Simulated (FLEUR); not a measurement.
# Mn3ZnC: which magnetic order is lowest, part 2 of 2

A self-consistent run ends on one state, which hangs on the start. Several orders of Mn3ZnC are started in FLEUR and their energies compared.

FLEUR MaX-R8.1; LDA (VWN); all-electron FLAPW, Dirac cores, scalar-relativistic bands.

So far. Step 2 (Run 1 (ferro +++)): After 28 cycles the largest moment stands at 2.28 μB.

### 4. Order 3, typed as no spin polarisation

A spinless run gives the zero against which the gain from the moments is read.

inp.xml reads:

```
<?xml version="1.0" encoding="UTF-8" standalone="no"?>
<fleurInput fleurInputVersion="0.39">
   <comment>
      Mn3ZnC
   </comment>
   <calculationSetup>
      <cutoffs Kmax="4.4" Gmax="13.2" GmaxXC="13.2" numbands="0"/>
      <scfLoop itmax="90" minDistance="0.00002" maxIterBroyd="15" imix="Anderson" alpha="0.05" precondParam="0.0" spinf="2.0" sdNocoIR="T"/>
      <coreElectrons ctail="T" frcor="F" kcrel="0" coretail_lmax="0"/>
      <xcFunctional name="vwn" relativisticCorrections="F"/>
      <magnetism jspins="1"/>
      <soc l_soc="F" theta="0.0" phi="0.0" spav="F"/>
      <expertModes spex="0" secvar="F"/>
      <geometryOptimization l_f="F" forcealpha="1.0" forcemix="BFGS" epsdisp="0.00001" epsforce="0.00001"/>
      <ldaU l_linMix="F" mixParam="0.05" spinf="1.0"/>
   </calculationSetup>
   <cell>
      <bzIntegration valenceElectrons="61.0" mode="hist" fermiSmearingEnergy="0.00110248">
         <kPointListSelection listName="default-1"/>
         <xi:include xmlns:xi="http://www.w3.org/2001/XInclude" href="kpts.xml"> </xi:include>
      </bzIntegration>
      <xi:include xmlns:xi="http://www.w3.org/2001/XInclude" href="sym.xml"> </xi:include>
      <bulkLattice scale="1.0">
         <bravaisMatrix>
            <row-1>    7.3237035157539099     0.0000000000000000     0.0000000000000000</row-1>
            <row-2>    0.0000000000000000     7.3237035157539099     0.0000000000000000</row-2>
            <row-3>    0.0000000000000000     0.0000000000000000     7.3237035157539099</row-3>
         </bravaisMatrix>
      </bulkLattice>
   </cell>
   <atomSpecies>
      <species name="Manganese (Mn)" element="Mn" atomicNumber="25">
         <mtSphere radius="2.28" gridPoints="753" logIncrement="0.016"/>
         <atomicCutoffs lmax="8" lnonsphr="6"/>
         <electronConfig flipSpins="F">
            <coreConfig>(1s1/2) (2s1/2) (2p1/2) (2p3/2)</coreConfig>
            <valenceConfig>(3s1/2) (3p1/2) (3p3/2) (4s1/2) (3d3/2) (3d5/2)</valenceConfig>
            <stateOccupation state="(3d3/2)" spinUp="1.000000" spinDown="1.000000"/>
            <stateOccupation state="(3d5/2)" spinUp="1.500000" spinDown="1.500000"/>
         </electronConfig>
         <energyParameters s="4" p="4" d="3" f="4"/>
         <lo type="SCLO" l="0" n="3" eDeriv="0"/>
         <lo type="SCLO" l="1" n="3" eDeriv="0"/>
      </species>
      <species name="Zinc (Zn)" element="Zn" atomicNumber="30">
         <mtSphere radius="2.77" gridPoints="915" logIncrement="0.014"/>
         <atomicCutoffs lmax="10" lnonsphr="8"/>
         <electronConfig flipSpins="F">
            <coreConfig>(1s1/2) (2s1/2) (2p1/2) (2p3/2) (3s1/2) (3p1/2) (3p3/2)</coreConfig>
            <valenceConfig>(4s1/2) (3d3/2) (3d5/2)</valenceConfig>
         </electronConfig>
         <energyParameters s="4" p="4" d="3" f="4"/>
      </species>
      <species name="Carbon (C)" element="C" atomicNumber="6">
         <mtSphere radius="1.29" gridPoints="427" logIncrement="0.024"/>
         <atomicCutoffs lmax="6" lnonsphr="4"/>
         <electronConfig flipSpins="F">
            <coreConfig>(1s1/2)</coreConfig>
            <valenceConfig>(2s1/2) (2p1/2) (2p3/2)</valenceConfig>
            <stateOccupation state="(2p1/2)" spinUp="0.333333" spinDown="0.333333"/>
            <stateOccupation state="(2p3/2)" spinUp="0.666667" spinDown="0.666667"/>
         </electronConfig>
         <energyParameters s="2" p="2" d="3" f="4"/>
      </species>
   </atomSpecies>
   <atomGroups>
      <atomGroup species="Manganese (Mn)">
         <relPos label="                   1">.0000000000 1.000/2.000 1.000/2.000</relPos>
         <relPos label="                   2">1.000/2.000 1.000/2.000 .0000000000</relPos>
         <relPos label="                   3">1.000/2.000 .0000000000 1.000/2.000</relPos>
         <force calculate="T" relaxXYZ="TTT"/>
      </atomGroup>
      <atomGroup species="Zinc (Zn)">
         <relPos label="                   4">.0000000000 .0000000000 .0000000000</relPos>
         <force calculate="T" relaxXYZ="TTT"/>
      </atomGroup>
      <atomGroup species="Carbon (C)">
         <relPos label="                   5">1.000/2.000 1.000/2.000 1.000/2.000</relPos>
         <force calculate="T" relaxXYZ="TTT"/>
      </atomGroup>
   </atomGroups>
   <output dos="F" band="F" slice="F">
      <bandDOS minEnergy="-.5*Htr" maxEnergy="0.5*Htr" sigma="0.015" storeEVData="T"/>
      <plotting iplot="0" polar="F">
         <plot TwoD="T" vec1="  1.0  0.0  0.0" vec2="  0.0  1.0  0.0" vec3="  0.0  0.0  1.0" zero="  0.0  0.0  0.0" file="plot"/>
      </plotting>
      <moessbauerParams electricFieldGradient="F" isomerShift="F" coreHyperfine="F" valenceHyperfine="F"/>
   </output>
</fleurInput>
```

crystal.txt reads:

```
Mn3ZnC
&input film=F cartesian=F /
3.87553700000  0.00000000000  0.00000000000
0.00000000000  3.87553700000  0.00000000000
0.00000000000  0.00000000000  3.87553700000
1.8897261246
1.0 1.0 1.0

5
25 0.00000000000  0.50000000000  0.50000000000
25 0.50000000000  0.50000000000  0.00000000000
25 0.50000000000  0.00000000000  0.50000000000
30 0.00000000000  0.00000000000  0.00000000000
6 0.50000000000  0.50000000000  0.50000000000

&kpt div1=8 div2=8 div3=8 gamma=T /
```

On the command line:

```bash
$ OMP_NUM_THREADS=1 inpgen -f crystal.txt > inpgen.log  # inp.xml is then edited as shown
$ OMP_NUM_THREADS=1 mpirun -n 4 fleur_MPI > fleur.log
```

Log:

```text
[banner, memory and clock lines left out]
Welcome to FLEUR        (www.flapw.de)
      MaX-Release 8.1          (www.max-centre.eu)

 ========== k-point set info ==========
 Selected k-point list: default-1
 k-point list type: mesh
 0 x 0 x 0
 Number of k points: 36

 [... set-up left out ...]
 Iteration:     1   Distance:      28.29921425 me/bohr^3
 Iteration:     2   Distance:      22.83106273 me/bohr^3
 Iteration:     3   Distance:      11.95544787 me/bohr^3
 Iteration:     4   Distance:       8.67790211 me/bohr^3
 Iteration:     5   Distance:       5.62123719 me/bohr^3
[...]
<FermiEnergy value="0.3768865769" units="Htr"/>
         [... left out ...]
         <totalEnergy value="    -5300.9078080782" units="Htr">
            <sumOfEigenvalues value="    -3048.6369830065">
               <coreElectrons value="-3017.3164270037"/>
               <valenceElectrons value="-31.3205560027"/>
            </sumOfEigenvalues>
         [... left out ...]
            <freeEnergy value="-5300.9088730997"/>
            <extrapolationTo0K value="-5300.9083405890"/>
         </totalEnergy>
         <densityConvergence units="me/bohr^3">
            <chargeDensity spin="1" distance="0.0000067791"/>
         </densityConvergence>
      </iteration>
```

Wall time 31 s (4 MPI ranks of AMD EPYC 7R32 (Zen 2), shared host); peak memory 0.28 GiB.

Numbers from this step:

```
free energy                                                       : -144245.0788 eV
program's band gap on this mesh (in a metal only a level spacing) : 0.001874 eV
final state                                                       : non-magnetic (no spin polarisation)
```

It lies 193 meV a seeded atom over the first start.

### 5. The states side by side

Free energies are divided by the number of seeded atoms.

Orders:

```csv
start,final state,typed order kept,energy over the lowest (meV a seeded atom),largest sphere moment (μB),net moment (μB a primitive cell),mesh matched,CPU time (s)
ferro +++,"ferromagnetic, with opposed induced moments",yes,0,2.278,6.766,yes,286.9
no spin polarisation,non-magnetic,-,192.6,0,0,yes,121.7
```

### 6. Spin–orbit coupling, moments along [001]

Spin–orbit coupling ties the spins to the lattice and lets orbital moments form.

A new self-consistent run of the start ferro +++, with the moments along z.

inp.xml reads:

```
<?xml version="1.0" encoding="UTF-8" standalone="no"?>
<fleurInput fleurInputVersion="0.39">
   <comment>
      Mn3ZnC
   </comment>
   <calculationSetup>
      <cutoffs Kmax="4.4" Gmax="13.2" GmaxXC="13.2" numbands="161"/>
      <scfLoop itmax="90" minDistance="0.00002" maxIterBroyd="15" imix="Anderson" alpha="0.05" precondParam="0.0" spinf="2.0" sdNocoIR="T"/>
      <coreElectrons ctail="T" frcor="F" kcrel="0" coretail_lmax="0"/>
      <xcFunctional name="vwn" relativisticCorrections="F"/>
      <magnetism jspins="2"/>
      <soc l_soc="T" theta="0.0" phi="0.0" spav="F"/>
      <expertModes spex="0" secvar="F"/>
      <geometryOptimization l_f="F" forcealpha="1.0" forcemix="BFGS" epsdisp="0.00001" epsforce="0.00001"/>
      <ldaU l_linMix="F" mixParam="0.05" spinf="1.0"/>
   </calculationSetup>
   <cell>
      <bzIntegration valenceElectrons="61.0" mode="hist" fermiSmearingEnergy="0.00110248">
         <kPointListSelection listName="default-1"/>
         <xi:include xmlns:xi="http://www.w3.org/2001/XInclude" href="kpts.xml"> </xi:include>
      </bzIntegration>
      <xi:include xmlns:xi="http://www.w3.org/2001/XInclude" href="sym.xml"> </xi:include>
      <bulkLattice scale="1.0">
         <bravaisMatrix>
            <row-1>    7.3237035157539099     0.0000000000000000     0.0000000000000000</row-1>
            <row-2>    0.0000000000000000     7.3237035157539099     0.0000000000000000</row-2>
            <row-3>    0.0000000000000000     0.0000000000000000     7.3237035157539099</row-3>
         </bravaisMatrix>
      </bulkLattice>
   </cell>
   <atomSpecies>
      <species name="Manganese 3.501" element="Mn" atomicNumber="25">
         <mtSphere radius="2.28" gridPoints="753" logIncrement="0.016"/>
         <atomicCutoffs lmax="8" lnonsphr="6"/>
         <electronConfig flipSpins="F">
            <coreConfig>(1s1/2) (2s1/2) (2p1/2) (2p3/2)</coreConfig>
            <valenceConfig>(3s1/2) (3p1/2) (3p3/2) (4s1/2) (3d3/2) (3d5/2)</valenceConfig>
            <stateOccupation state="(3d3/2)" spinUp="1.2505" spinDown="0.7495"/>
            <stateOccupation state="(3d5/2)" spinUp="3.0" spinDown="0.0"/>
         </electronConfig>
         <energyParameters s="4" p="4" d="3" f="4"/>
         <lo type="SCLO" l="0" n="3" eDeriv="0"/>
         <lo type="SCLO" l="1" n="3" eDeriv="0"/>
      </species>
      <species name="Zinc (Zn)" element="Zn" atomicNumber="30">
         <mtSphere radius="2.77" gridPoints="915" logIncrement="0.014"/>
         <atomicCutoffs lmax="10" lnonsphr="8"/>
         <electronConfig flipSpins="F">
            <coreConfig>(1s1/2) (2s1/2) (2p1/2) (2p3/2) (3s1/2) (3p1/2) (3p3/2)</coreConfig>
            <valenceConfig>(4s1/2) (3d3/2) (3d5/2)</valenceConfig>
         </electronConfig>
         <energyParameters s="4" p="4" d="3" f="4"/>
      </species>
      <species name="Carbon (C)" element="C" atomicNumber="6">
         <mtSphere radius="1.29" gridPoints="427" logIncrement="0.024"/>
         <atomicCutoffs lmax="6" lnonsphr="4"/>
         <electronConfig flipSpins="F">
            <coreConfig>(1s1/2)</coreConfig>
            <valenceConfig>(2s1/2) (2p1/2) (2p3/2)</valenceConfig>
            <stateOccupation state="(2p1/2)" spinUp="0.333333" spinDown="0.333333"/>
            <stateOccupation state="(2p3/2)" spinUp="0.666667" spinDown="0.666667"/>
         </electronConfig>
         <energyParameters s="2" p="2" d="3" f="4"/>
      </species>
   </atomSpecies>
   <atomGroups>
      <atomGroup species="Manganese 3.501">
         <relPos label="                   1">.0000000000 1.000/2.000 1.000/2.000</relPos>
         <relPos label="                   3">1.000/2.000 .0000000000 1.000/2.000</relPos>
         <force calculate="T" relaxXYZ="TTT"/>
      </atomGroup>
      <atomGroup species="Manganese 3.501">
         <relPos label="                   2">1.000/2.000 1.000/2.000 .0000000000</relPos>
         <force calculate="T" relaxXYZ="TTT"/>
      </atomGroup>
      <atomGroup species="Zinc (Zn)">
         <relPos label="                   4">.0000000000 .0000000000 .0000000000</relPos>
         <force calculate="T" relaxXYZ="TTT"/>
      </atomGroup>
      <atomGroup species="Carbon (C)">
         <relPos label="                   5">1.000/2.000 1.000/2.000 1.000/2.000</relPos>
         <force calculate="T" relaxXYZ="TTT"/>
      </atomGroup>
   </atomGroups>
   <output dos="F" band="F" slice="F">
      <bandDOS minEnergy="-.5*Htr" maxEnergy="0.5*Htr" sigma="0.015" storeEVData="T"/>
      <plotting iplot="0" polar="F">
         <plot TwoD="T" vec1="  1.0  0.0  0.0" vec2="  0.0  1.0  0.0" vec3="  0.0  0.0  1.0" zero="  0.0  0.0  0.0" file="plot"/>
      </plotting>
      <moessbauerParams electricFieldGradient="F" isomerShift="F" coreHyperfine="F" valenceHyperfine="F"/>
   </output>
</fleurInput>
```

crystal.txt reads:

```
Mn3ZnC
&input film=F cartesian=F /
3.87553700000  0.00000000000  0.00000000000
0.00000000000  3.87553700000  0.00000000000
0.00000000000  0.00000000000  3.87553700000
1.8897261246
1.0 1.0 1.0

5
25 0.00000000000  0.50000000000  0.50000000000 : 3.501
25 0.50000000000  0.50000000000  0.00000000000 : 3.501
25 0.50000000000  0.00000000000  0.50000000000 : 3.501
30 0.00000000000  0.00000000000  0.00000000000
6 0.50000000000  0.50000000000  0.50000000000

&soc 0.0000000 0.0000000 /
&kpt div1=8 div2=8 div3=8 gamma=T /
```

Log:

```text
[banner, memory and clock lines left out]
Welcome to FLEUR        (www.flapw.de)
      MaX-Release 8.1          (www.max-centre.eu)

 ========== k-point set info ==========
 Selected k-point list: default-1
 k-point list type: mesh
 0 x 0 x 0
 Number of k points: 92

 [... set-up left out ...]
 Iteration:     1   Distance:      26.39899166 me/bohr^3
 Iteration:     2   Distance:      20.51247384 me/bohr^3
 Iteration:     3   Distance:      14.21343350 me/bohr^3
 Iteration:     4   Distance:      14.76927812 me/bohr^3
 Iteration:     5   Distance:      13.46183178 me/bohr^3
 Iteration:     6   Distance:       5.49226195 me/bohr^3
 Iteration:     7   Distance:       4.93175425 me/bohr^3
 Iteration:     8   Distance:       4.24239490 me/bohr^3
 Iteration:     9   Distance:       3.16421913 me/bohr^3
 Iteration:    10   Distance:       2.30049860 me/bohr^3
[... 13 iterations left out ...]
 Iteration:    24   Distance:       0.00587403 me/bohr^3
 Iteration:    25   Distance:       0.00176327 me/bohr^3
 Iteration:    26   Distance:       0.00071542 me/bohr^3
 Iteration:    27   Distance:       0.00012009 me/bohr^3
 Iteration:    28   Distance:       0.00005506 me/bohr^3
 Iteration:    29   Distance:       0.00009288 me/bohr^3
 Iteration:    30   Distance:       0.00008999 me/bohr^3
 Iteration:    31   Distance:       0.00008443 me/bohr^3
 Iteration:    32   Distance:       0.00002639 me/bohr^3
 Iteration:    33   Distance:       0.00001806 me/bohr^3

 ********************************************************************
 Run finished successfully
 Stop message:
   all done
 ********************************************************************

--- out.xml (last complete iteration) ---
<iteration numberForCurrentRun="   33" overallNumber="   33">
         [... left out ...]
         <bandgap value="0.0077918177" units="eV"/>
         <sumValenceSingleParticleEnergies value="-31.0016486223" units="Htr"/>
         <FermiEnergy value="0.3868782132" units="Htr"/>
         [... left out ...]
         <magneticMomentsInMTSpheres units="muBohr">
            <globalMagMoment atomType="1" vec="0.00000   0.00000   2.27456"/>
            <globalMagMoment atomType="2" vec="0.00000   0.00000   2.27642"/>
            <globalMagMoment atomType="3" vec="0.00000   0.00000  -0.07253"/>
            <globalMagMoment atomType="4" vec="0.00000   0.00000  -0.10418"/>
         </magneticMomentsInMTSpheres>
         <orbitalMomentsInMTSpheres units="muBohr">
            <globalMagMoment atomType="1" vec="0.00000   0.00000   0.03926"/>
            <globalMagMoment atomType="2" vec="0.00000   0.00000   0.01300"/>
            <globalMagMoment atomType="3" vec="0.00000   0.00000  -0.00075"/>
            <globalMagMoment atomType="4" vec="0.00000   0.00000   0.00021"/>
         </orbitalMomentsInMTSpheres>
         [... left out ...]
         <totalEnergy value="    -5300.9313071620" units="Htr">
            <sumOfEigenvalues value="    -3047.6973368923">
               <coreElectrons value="-3016.6956882701"/>
               <valenceElectrons value="-31.0016486223"/>
            </sumOfEigenvalues>
         [... left out ...]
            <freeEnergy value="-5300.9316873294"/>
            <extrapolationTo0K value="-5300.9314972457"/>
         </totalEnergy>
         <densityConvergence units="me/bohr^3">
            <chargeDensity spin="1" distance="0.0000118383"/>
            <chargeDensity spin="2" distance="0.0000108518"/>
            <overallChargeDensity distance="0.0000180555"/>
            <spinDensity distance="0.0000137773"/>
         </densityConvergence>
      </iteration>
```

Run time: 11 min. Hardware: 4 MPI ranks; peak memory 0.99 GiB; 45 min of CPU time.

Spin moment in the muffin-tin sphere by atom:

```csv
atom,spin moment in the muffin-tin sphere (μB)
Mn1,2.27
Mn2,2.28
Mn3,2.27
Zn4,-0.07
C5,-0.10
```

This step gave:

```yaml
free_energy: -144245.6996 eV
program_s_band_gap_on_this_mesh_in_a_metal_only_a_level_spacing: 0.007792 eV
magnetization: 6.757 μB
final_state: ferromagnetic, with opposed induced moments
orbital_moment_along_the_spin: 0.013 μB
```

Orbital moment in the sphere, along the spin axis by atom:

```csv
atom,"orbital moment in the sphere, along the spin axis (μB)"
Mn1,0.0393
Mn2,0.0130
Mn3,0.0393
Zn4,-0.0008
C5,0.0002
```

### 7. What came out

```yaml
lower_run: with moments
largest_site_spin_moment: 2.28 μB
next_finished_state: non-magnetic, 193 meV a seeded atom higher
energy_gained_by_spin_polarisation: 193 meV a seeded atom
orbital_moment_on_the_atom_of_largest_spin_along_its_spin_spin_orbit_run: 0.013 μB
```

**Reading.** No opposed order could be compared. The parallel start holds moments up to 2.28 μB. 1 start gave no converged result and is missing from the ranking; where cut off, the energy had nearly settled 65 meV a seeded atom over the lowest. On the atom of largest spin the orbital moment is almost quenched; the largest on any atom is 0.039 μB. No antiferromagnetic order was obtained, so the session says nothing on how the moments order.

[Logs and program files are shortened in this print: banners, set-up blocks, solver, clock and traceback lines can be left out without a mark of their own.]

[Logs are printed without paths, hosts, clocks, repeated set-up lines and the standing remarks that a program may print on its own settings, such as how far it seeks lower states.]

[Hosts, paths, dates, database ids (printed as entryN), source tags and the programs' standing remarks are cut or masked in the printed files.]

[Where a cell is said to come from a database of computed structures, the database is the Materials Project.]
